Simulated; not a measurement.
# One-parameter phonon models for fcc titanium: heat capacity at 100 K, zero-point energy and entropy at 300 K

I want to compare the free energy of fcc titanium with that of the common hexagonal form. The vibrational part normally needs a sum over the whole phonon spectrum. Before relying on that sum I check it by hand, and ask how much of it a single characteristic frequency can replace.

## From one mode to a spectrum

A harmonic mode has the mean energy $\hbar\omega/2+\hbar\omega/(e^x-1)$, with $x=\hbar\omega/k_BT$. Its temperature derivative is

$$c(x)=k_B\,\frac{x^2e^x}{(e^x-1)^2}=k_B\,\frac{(x/2)^2}{\sinh^2(x/2)}=k_B\left(1-\frac{x^2}{12}+\dots\right).$$

An atom has three modes, so a mole has $C_V=3R\,\langle c\rangle/k_B$, where the brackets average over the spectrum. The first quantum correction contains only $\langle\omega^2\rangle$. I therefore choose my one parameter to reproduce that moment, which makes the heat capacity right at high temperature by construction.

The first approximation is the shape. Debye's spectrum, normalised to one, is $g(\omega)=3\omega^2/\omega_D^3$ up to $\omega_D$, which gives

$$\langle\omega^n\rangle=\frac{3}{\omega_D^3}\int_0^{\omega_D}\omega^{n+2}\,d\omega=\frac{3}{n+3}\,\omega_D^n,\qquad \langle\ln\omega\rangle=\ln\omega_D-\frac13 .$$

Thus $\langle\omega^2\rangle=\frac35\omega_D^2$ and $\langle\omega\rangle=\frac34\omega_D$. With $k_B\Theta_2=\hbar\omega_D$ and $t=\hbar\omega/k_BT$, the average of $c$ becomes

$$C_D=\frac{9R}{x_D^3}\,I,\qquad I=\int_0^{x_D}\frac{t^4e^t}{(e^t-1)^2}\,dt,\qquad x_D=\frac{\Theta_2}{T}.$$

The cruder alternative is Einstein's: all modes at one frequency with the same $\langle\omega^2\rangle$, hence $x_E=\sqrt{3/5}\,x_D$.

These are the inputs, followed by the settings of the phonon run.

| quantity | symbol | value | unit | origin |
| --- | --- | --- | --- | --- |
| Debye temperature that reproduces the mean square frequency of the computed spectrum | $\Theta_2$ | 293.0 | K | computed [1] |
| geometric mean frequency of the spectrum | $\tilde\nu_{\log}$ | 146.0 | cm⁻¹ | computed [1] |
| temperature for the heat capacity | $T$ | 100 | K | chosen condition |
| temperature for the entropy | $T'$ | 300 | K | chosen condition |
| arithmetic mean frequency of the spectrum | $\langle\tilde\nu\rangle$ | 152.7 | cm⁻¹ | computed [1] |
| highest frequency of the spectrum | $\tilde\nu_{\max}$ | 232.7 | cm⁻¹ | computed [1] |

[1] Computed: unnamed code, DFT PBEsol, scalar-relativistic, plane waves, PAW.

Constants: $R$ = 8.3145 J/(mol K); $k_B$ = 8.6173×10⁻⁵ eV/K; $hc/k_B$ = 1.4388 K per cm⁻¹.

The runs behind the computed values (settings):

| task | program | k mesh | q mesh or supercell | cutoff | occupations | volume an atom (Å³) | gap on the mesh (eV) |
| --- | --- | --- | --- | --- | --- | --- | --- |
| phonons by linear response | unnamed code | 12×12×12 | 4×4×4 | 420 eV | methfessel-paxton 0.2 eV | 16.684 | none |

## Heat capacity at 100 K

$$x_D=\frac{293.0\ \text{K}}{100\ \text{K}}=2.930$$

Here the first correction alone would remove about 0.4 of $3R$. Higher moments matter, so this temperature does test the shape. I evaluate the integral by Simpson's rule with eight intervals.

Integrand t⁴eᵗ/(eᵗ − 1)² at 9 even points from 0 to the upper limit (arithmetic):

| t | integrand | Simpson weight |
| --- | --- | --- |
| 0 | 0 | 1 |
| 0.3663 | 0.1326 | 4 |
| 0.7325 | 0.5132 | 2 |
| 1.099 | 1.093 | 4 |
| 1.465 | 1.800 | 2 |
| 1.831 | 2.555 | 4 |
| 2.198 | 3.278 | 2 |
| 2.564 | 3.906 | 4 |
| 2.930 | 4.392 | 1 |

$$I=\frac{2.930}{24}\left[0+4(0.1326+1.093+2.555+3.906)+2(0.5132+1.800+3.278)+4.392\right]=5.655$$

$$C_D=\frac{9\times8.3145\times5.655}{2.930^3}=16.82\ \text{J/(mol K)}$$

For the single frequency, $x_E=\sqrt{0.6}\times2.930=2.270$ and $e^{x_E}=9.679$, so

$$C_E=3\times8.3145\times\frac{2.270^2\times9.679}{8.679^2}=16.51\ \text{J/(mol K)}.$$

## Zero-point energy

Three modes with $\hbar\omega/2$ each give $\frac32\hbar\langle\omega\rangle$ an atom, exactly, for any harmonic spectrum. The Debye shape enters only through $\langle\omega\rangle=\frac34\omega_D$:

$$Z=\frac98k_B\Theta_2=\frac98\times8.6173\times10^{-5}\ \frac{\text{eV}}{\text{K}}\times293.0\ \text{K}\times10^3\ \frac{\text{meV}}{\text{eV}}=28.40\ \text{meV}.$$

The cut-off belonging to $\Theta_2$ is

$$\tilde\nu_D=\frac{293.0\ \text{K}}{1.4388\ \text{K cm}}=203.6\ \text{cm}^{-1}.$$

The computed mean frequency divided by this cut-off is $152.7/203.6=0.750$, the Debye ratio.

## Entropy at 300 K

The entropy of a mode is $s/k_B=\frac x2\coth\frac x2-\ln\left(2\sinh\frac x2\right)$. I expand both terms:

$$\frac{s}{k_B}=\left(1+\frac{x^2}{12}-\frac{x^4}{720}\right)-\left(\ln x+\frac{x^2}{24}-\frac{x^4}{2880}\right)+\dots=1-\ln x+\frac{x^2}{24}-\frac{x^4}{960}+\dots$$

The series converges for $x<2\pi$. At 300 K even the highest mode has $x$ near 1.1, so I stop after the quadratic term; the next one is worth only about 0.01 J/(mol K). Averaging $\ln x$ brings in the geometric mean frequency:

$$S=3R\left[1+\ln\frac{k_BT'}{\hbar\omega_{\log}}+\frac{\langle x^2\rangle}{24}\right],\qquad \langle x^2\rangle=0.6\left(\frac{293.0}{300}\right)^2=0.5723.$$

$$S=3\times8.3145\left[1+\ln\frac{300}{1.4388\times146.0}+0.02385\right]=34.43\ \text{J/(mol K)}$$

This uses two moments, so it is not yet a one-parameter result. To see what one parameter would do, I find the Debye temperature that has the correct geometric mean:

$$\Theta_0=e^{1/3}\times1.4388\times146.0=293.2\ \text{K}.$$

It lies 0.2 K above $\Theta_2$. Since $S$ varies as $-3R\ln\Theta$ to leading order, a Debye model with $\Theta_2$ alone would shift the entropy by only about 0.02 J/(mol K).

## Against the full spectrum

The reference is the harmonic sum over the same computed PBEsol spectrum from which the moments were taken. The comparison therefore tests the spectral shape and the truncated series, not the functional.

| quantity | by hand | reference | unit | hand value less reference |
| --- | --- | --- | --- | --- |
| Debye heat capacity at 100 K, against the sum over the full harmonic spectrum | 16.82 | 16.83 (a) | J/(mol K) | −0.010 (−0.1 %) |
| Einstein heat capacity at 100 K, against the sum over the full harmonic spectrum | 16.51 | 16.83 (a) | J/(mol K) | −0.32 (−1.9 %) |
| zero-point energy an atom, against the sum over the full harmonic spectrum | 28.40 | 28.40 (a) | meV | 0 (+0.0 %) |
| entropy at 300 K, against the sum over the full harmonic spectrum | 34.43 | 34.42 (a) | J/(mol K) | +0.010 (+0.0 %) |

(a) Full calculation, as in [1].

The Debye heat capacity, the zero-point energy and the entropy agree with the full sum to within one unit of the last digit shown. The entropy used two moments, but $\Theta_0$ and $\Theta_2$ nearly coincide, so one Debye temperature is enough for all three quantities in this phase.

The Einstein value is low by 0.32 J/(mol K), and its sign can be shown. The product formula for $\sinh$ gives

$$\frac{c}{k_B}=\prod_{n=1}^{\infty}\left(1+\frac{x^2}{4\pi^2n^2}\right)^{-2}.$$

The logarithm of each factor is convex in $x^2$, so $c$ is convex in $x^2$ too. Averaging over a spread of frequencies then always gives more than the value at the mean square. The Debye spread raises the result by 0.31 J/(mol K), which accounts for the miss.

The success does not mean that the spectrum has Debye's form: its highest frequency, 232.7 cm⁻¹, lies 14 % above the cut-off. What it shares with Debye's spectrum is the relative spread. The closeness of $\Theta_0$ and $\Theta_2$ says the same, for a single sharp frequency would put $\Theta_0$ about 8 % above $\Theta_2$.

I would not carry $\Theta_2$ down to a few kelvin. There the sound velocities fix the lattice heat capacity. A measured $C_P$ also contains thermal expansion, anharmonicity and, in a metal, an electronic term roughly linear in $T$. The method fails altogether where harmonic frequencies are imaginary, as they are for the static lattice of bcc titanium.

## The input that limits the accuracy

For the vibrational part in the real fcc metal the limit is the frequency scale, expressed by $\Theta_2$ and, in the entropy, by $\tilde\nu_{\log}$. I allow it roughly 5 % at this level of theory. The zero-point energy is proportional to $\Theta_2$, so it carries the same 5 %, about 1.4 meV. For the heat capacity, differentiating $I/x_D^3$ gives

$$\frac{d\ln C_D}{d\ln\Theta_2}=\frac{x_D}{I}\,\frac{x_D^4e^{x_D}}{(e^{x_D}-1)^2}-3\approx-0.7 .$$

A scale 5 % too high therefore lowers $C_D$ by about 0.6 J/(mol K), twice the error of the Einstein shape. It lowers the entropy at 300 K by about 1.2 J/(mol K). For absolute values, better frequencies would gain more than a better spectral shape.

Wall times in the study that this comes from, which may hold more runs than are used here (PBEsol, Ti, 1 atom, k-mesh 12×12×12, cutoff 420 eV), all on 4 threads of Arm Neoverse V2, shared host:

| run | q-mesh | dense mesh | wall time |
| --- | --- | --- | --- |
| cell relaxation | – | – | 1.1 s |
| DFPT phonons and electron-phonon coupling | 4×4×4 | 20×20×20 | 95 s |

[Starting structures of one or more of these runs were taken from the Crystallography Open Database.]
